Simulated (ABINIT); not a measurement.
# A GW chain in ABINIT: GeS (Pnma)

Aim: the G0W0 gap of GeS (Pnma) on PBE with spin-orbit coupling, step by step.

Main program and level: ABINIT 10.8.3; PBE and many-body steps on it, plane waves.

**The experiments to reproduce.**

- Gap 1.78 eV: optical gap: neutral exciton X, direct transition at Gamma, polarized along armchair; exciton binding not added; photoluminescence and reflectance contrast; 5 K; bulk crystal (“Anisotropic Optical and Vibrational Properties of GeS”, 2021, pmc:8624986).

- Gap 1.778 eV: optical gap: free neutral exciton (X) energy extrapolated to 0 K, armchair polarized, from PL; temperature-dependent photoluminescence, O'Donnell fit; 0 K; bulk crystal (about 50 nm thick flake encapsulated in h-BN) (“Optical properties of orthorhombic germanium sulfide: Unveiling the Anisotropic Nature of Wannier Exciton”, 2023, arxiv:2305.00174).

Most raw output is cut from this account.

## 1. The structure

Symmetry: Pnma, No. 62, orthorhombic system. Conventional cell: a = 10.481 Å, b = 3.646 Å, c = 4.299 Å, α = 90.00°, β = 90.00°, γ = 90.00°. Ge has 3 S at 2.44 to 2.45 Å nearest. S has 3 Ge at 2.44 to 2.45 Å nearest. Farther neighbours and most contacts between anions are not listed.

As a file:

```cif
data_structure
_symmetry_space_group_name_H-M 'Pnma'
_symmetry_Int_Tables_number 62
_cell_length_a 10.4810
_cell_length_b 3.6460
_cell_length_c 4.2990
_cell_angle_alpha 90.000
_cell_angle_beta 90.000
_cell_angle_gamma 90.000
_cell_volume 164.28
loop_
_atom_site_label
_atom_site_type_symbol
_atom_site_symmetry_multiplicity
_atom_site_Wyckoff_symbol
_atom_site_fract_x
_atom_site_fract_y
_atom_site_fract_z
_atom_site_occupancy
Ge1 Ge 4 c 0.12210 0.25000 0.12770 1
S1 S 4 c 0.84950 0.25000 0.50230 1
```

The cell and positions come from the Crystallography Open Database and are kept as given unless a step says otherwise.

## 2. Ground state

This step: ABINIT 10.8.3; DFT, PBE with spin-orbit coupling, plane waves, norm-conserving pseudopotentials.

The ground-state density comes first.

run.abi

```
acell 3*1.0 Angstrom
rprim 
  10.481000000000 0.000000000000 0.000000000000
  0.000000000000 3.646000000000 0.000000000000
  0.000000000000 0.000000000000 4.299000000000
ntypat 2
znucl 32 16
natom 8
typat 1 1 1 1 2 2 2 2
xred 
  0.122100000000 0.250000000000 0.127700000000
  0.377900000000 0.750000000000 0.627700000000
  0.622100000000 0.250000000000 0.372300000000
  0.877900000000 0.750000000000 0.872300000000
  0.849500000000 0.250000000000 0.502300000000
  0.650500000000 0.750000000000 0.002300000000
  0.349500000000 0.250000000000 0.997700000000
  0.150500000000 0.750000000000 0.497700000000
pp_dirpath "pseudos"
pseudos "Ge.upf, S.upf"
ecut 56
nspinor 2
ngkpt 2 4 4
nshiftk 1
shiftk 0 0 0
kptopt 1
chksymbreak 0
nband 128
occopt 1
tolvrs 1e-08
nstep 60
prtwf 0
optforces 0
optstress 0
indata_prefix "in"
outdata_prefix "out"
tmpdata_prefix "tmp"
```

Run with:

```bash
$ OMP_NUM_THREADS=1 mpirun -n 16 abinit run.abi > log
```

Elapsed: 23 min, on 16 MPI ranks of Arm Neoverse V2, shared host; peak memory 4.5 GiB; 6 h of CPU time.

This step gave:

| Property | Result |
| --- | --- |
| total energy | -31637.0289 eV |
| gap | 1.125 eV |
| k of the valence top | 0, 0, 0 |
| k of the conduction bottom | 0, 0, 0 |
| least direct gap | 1.125 eV |

The gap is direct, at Γ.

## 3. Empty states on the mesh, 1×2×2 mesh, 298 bands

The sums over transitions need many empty states on a uniform mesh; this step solves for them.

Changes to run.abi since step 2:

```diff
@@ -22,3 +22,3 @@
 nspinor 2
-ngkpt 2 4 4
+ngkpt 1 2 2
 nshiftk 1
@@ -27,9 +27,10 @@
 chksymbreak 0
-nband 128
-occopt 1
-tolvrs 1e-08
+iscf -2
+irdden 1
+istwfk *1
+nband 298
+nbdbuf 26
+tolwfr 1e-09
 nstep 60
-prtwf 0
-optforces 0
-optstress 0
+prtvol 0
 indata_prefix "in"
```

Run with:

```bash
$ OMP_NUM_THREADS=4 mpirun -n 4 abinit run.abi > log
```

Elapsed: 9 min, on 4 MPI ranks; peak memory 1.4 GiB; 69 min of CPU time.

This step gave:

* gap: 1.125 eV
* k of the valence top: 0, 0, 0
* k of the conduction bottom: 0, 0, 0
* least direct gap: 1.125 eV
* k points computed: 4
* lowest point of the top converged band, above the valence top: 27.79 eV

On this mesh the gap is 1.125 eV.

## 4. Screening, 1×2×2 mesh, 272 bands, screening to 98 eV

The RPA dielectric matrix is built and inverted for each q.

This step: RPA screening on PBE with spin-orbit coupling, plane waves, norm-conserving pseudopotentials.

Changes to run.abi since step 3:

```diff
@@ -27,10 +27,11 @@
 chksymbreak 0
-iscf -2
-irdden 1
 istwfk *1
-nband 298
-nbdbuf 26
-tolwfr 1e-09
-nstep 60
-prtvol 0
+occopt 1
+irdwfk 1
+optdriver 3
+nband 272
+ecuteps 3.6
+inclvkb 0
+awtr 1
+symchi 1
 indata_prefix "in"
@@ -38 +39,2 @@
 tmpdata_prefix "tmp"
+gwmem 10
```

Run with:

```bash
$ OMP_NUM_THREADS=1 mpirun -n 16 abinit run.abi > log
```

It took 2 min on 16 MPI ranks; peak memory 7.6 GiB; 33 min of CPU time.

Numbers from this step:

```
ε∞ with local fields, on this mesh, along the program's q direction : 15.16
the same without local fields                                       : 17.86
plasma frequency                                                    : 30.66 eV
plane waves in the screening matrix                                 : 363
```

Local fields lower ε∞ by 15 %. On a Γ-centred mesh this coarse the value itself is usually too large, while a short band sum pulls it down.

## 5. Self-energy, 1×2×2 mesh, 272 bands, screening to 98 eV

The self-energy is evaluated for the states that the input lists, and the levels follow from it, in one-shot runs by the linearised quasiparticle equation.

This step: G0W0 on PBE with spin-orbit coupling, plane waves, norm-conserving pseudopotentials.

Changes to run.abi since step 4:

```diff
@@ -30,8 +30,15 @@
 irdwfk 1
-optdriver 3
+optdriver 4
 nband 272
+gwcalctyp 0
+ecutsigx 56
+symsigma 0
+nkptgw 1
+kptgw 
+  0.0000000000 0.0000000000 0.0000000000
+bdgw 
+  109 116
 ecuteps 3.6
-inclvkb 0
-awtr 1
-symchi 1
+irdscr 1
+ppmodel 1
 indata_prefix "in"
```

Wall time 23 s (16 MPI ranks); peak memory 5.8 GiB; 6 min of CPU time.

This step gave:

* G0W0 gap on the points computed: 1.573 eV
* starting gap on the mesh: 1.125 eV
* k of the valence top: 0, 0, 0
* k of the conduction bottom: 0, 0, 0
* Z at the valence top: 0.777
* Z at the conduction bottom: 0.799
* least direct G0W0 gap on the computed points: 1.573 eV

The gap on the mesh goes from 1.13 eV to 1.57 eV, a correction of +0.45 eV.

Limits: finite bands, cutoff and mesh; screening head approximate; coarse k mesh. v1 is the top filled band, c1 the lowest empty one. The levels before and after the correction (eV, zero at the valence-band top of each column):

|  | conduction bottom | valence top |
| --- | --- | --- |
| Kohn-Sham | 1.13 | 0.00 |
| G0W0 | 1.57 | 0.00 |

|  | level | energy (eV) |
| --- | --- | --- |
| Kohn-Sham | Γ v4-v3 | -0.841 |
| Kohn-Sham | Γ v2-v1 | 0.000 |
| Kohn-Sham | Γ c1-c2 | 1.125 |
| Kohn-Sham | Γ c3-c4 | 2.579 |
| G0W0 | Γ v4-v3 | -0.969 |
| G0W0 | Γ v2-v1 | 0.000 |
| G0W0 | Γ c1-c2 | 1.573 |
| G0W0 | Γ c3-c4 | 3.001 |

## 6. Where the time went

Times are wall times on the hardware named with each run, good to a factor of about two.

| step | time | share | memory (GiB) |
| --- | --- | --- | --- |
| ground state | 23 min | 66 % | 4.5 |
| empty states on the mesh | 9 min | 26 % | 1.4 |
| screening | 2 min | 6 % | 7.6 |
| self-energy | 23 s | 1 % | 5.8 |

## 7. What came out

```json
{"PBE gap": "1.13 eV, direct", "G0W0 gap on the mesh": "1.57 eV", "GW settings": "1×2×2 mesh, 272 bands, screening to 98 eV, Godby-Needs plasmon pole", "known limits": "not at the basis limit; screening head approximate; coarse k mesh"}
```

**Reading.** G0W0 moves the gap on the mesh from 1.13 eV to 1.57 eV (+0.45 eV), with Z of 0.78 and 0.80 at the edges. Local fields lower the RPA ε∞ on this mesh from 17.86 to 15.16; a Γ-centred mesh this coarse tends to raise both, most where the direct gap is narrow, while a short band sum lowers them. Only 1 of the mesh's irreducible points was corrected, so a valley elsewhere could overtake. The dearest step here is «ground state». Against experiment, by G0W0@PBE: the direct gap of 1.57 eV lies −0.21 eV from the measured 1.78 eV (exciton, 5 K, 2021); the direct gap of 1.57 eV lies −0.21 eV from the measured 1.778 eV (exciton, 0 K, encapsulated, 2023). An exciton line or allowed optical edge lies below the quasiparticle gap by the binding energy; a forbidden edge can push the onset above it. The calculation has static nuclei and no excitons; a measured gap holds zero-point and thermal motion, which mostly lowers it. Bands and cutoff are finite, so the gap is not at the basis limit. The miss can reach some tenths of an eV and take either sign; the mesh is an error of its own. In the G0W0 run levels were corrected at 1 k point alone, so a gap called «on the mesh» is the least over those, and an edge elsewhere would be missed. The 1×2×2 mesh is coarse for this cell, which bears on the long-range parts of exchange and screening. The long-wavelength limit of the screening leaves out the non-local commutator, which shifts ε∞.

[Paths, hosts, dates, memory and timing lines, banners, echoed tables and standing remarks are left out of the program output.]

[Logs are printed without paths, hosts, clocks, repeated set-up lines and the standing remarks that a program may print on its own settings, such as how far it seeks lower states.]

[Runs of the session that timed out or met a known fault of the program may be left out.]

[Hosts, paths, dates, database ids (printed as entryN), source tags and the programs' standing remarks are cut or masked in the printed files.]

[G0W0 gaps are taken among the corrected bands and points alone; a level outside them can change the order at an edge.]

[Where the unnamed code stands beside ABINIT at settings called matched, ABINIT's density can come from a denser mesh and the files from another edition; pairs whose starting gaps differed by over 0.03 eV were left out, so agreement reads better than it is.]
